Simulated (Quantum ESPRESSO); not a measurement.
Records of electronic-structure calculations.

**NdClO: parallel and opposed starts**

The structure is tetragonal, space group P4/nmm (No. 129). The conventional cell has a = 4.018 Å, b = 4.018 Å, c = 6.782 Å, α = 90.00°, β = 90.00°, γ = 90.00°. Nearest to Nd lie 4 O at 2.35 Å and 6 Cl at 3.09 to 3.66 Å. Nearest to Cl lie 6 Nd at 3.09 to 3.66 Å and 4 O at 3.16 Å. Nearest to O lie 4 Nd at 2.35 Å. Farther neighbours and most contacts between anions are not listed.

```
CELL_PARAMETERS angstrom
4.01800 0.00000 0.00000
0.00000 4.01800 0.00000
0.00000 0.00000 6.78200
ATOMIC_POSITIONS crystal
Nd 0.00000 0.50000 0.18000
Nd 0.50000 0.00000 0.82000
Cl 0.00000 0.50000 0.64000
Cl 0.50000 0.00000 0.36000
O 0.00000 0.00000 0.00000
O 0.50000 0.50000 0.00000
```

| Quantity | Value |
| --- | --- |
| method | PBE; plane waves with SSSP 1.3 efficiency PBE potentials, no spin-orbit coupling (and 1 further level or step) |
| program | Quantum ESPRESSO 7.5 |
| settings of one run | SSSP 1.3 efficiency PBE, cutoff 748.31 eV, 6×6×6 k-mesh, 40 bands, fermi-dirac occupations, smearing width 0.136 eV, collinear spin, SCF threshold 1.20e-8, diago david ndim 4, mesh matched on, starting moments 3 3 0 0 0 0 μB |
| cost | 4 runs, 25 min in all on 2 MPI ranks of Intel Xeon 6975P-C (Granite Rapids), shared host (the runs of this entry) |
| notes | The run is spin-polarised, with a total moment of 6.00 μB a cell (absolute 6.41). Known weakness: open f shell state may not be lowest. This is the lowest of 3 collinear or spinless starts, no proof of the ground state. Without a U the 4f states are treated as itinerant, which they seldom are. |
| lowest state found | ferromagnetic (from ferro ++) |
| largest site moment | 2.92 μB |
| next state with moments | antiferromagnetic, 32.7 meV a seeded atom higher |
| state without moments | 1385 meV a seeded atom higher |

Forming the moments gains more than four times the spread of the orders, as local moments do. The smearing terms TS of the orders run from 299 to 322 meV a seeded atom, so the differences would change at a smaller width: an order with a larger TS is lowered more by the smearing.

[Logs and program files are shortened in this print: banners, set-up blocks, solver, clock and traceback lines can be left out without a mark of their own.]

[Logs are printed without paths, hosts, clocks, repeated set-up lines and the standing remarks that a program may print on its own settings, such as how far it seeks lower states.]

[Hosts, paths, dates, database ids (printed as entryN), source tags and the programs' standing remarks are cut or masked in the printed files.]

[Where a cell is said to come from a database of computed structures, the database is the Materials Project.]
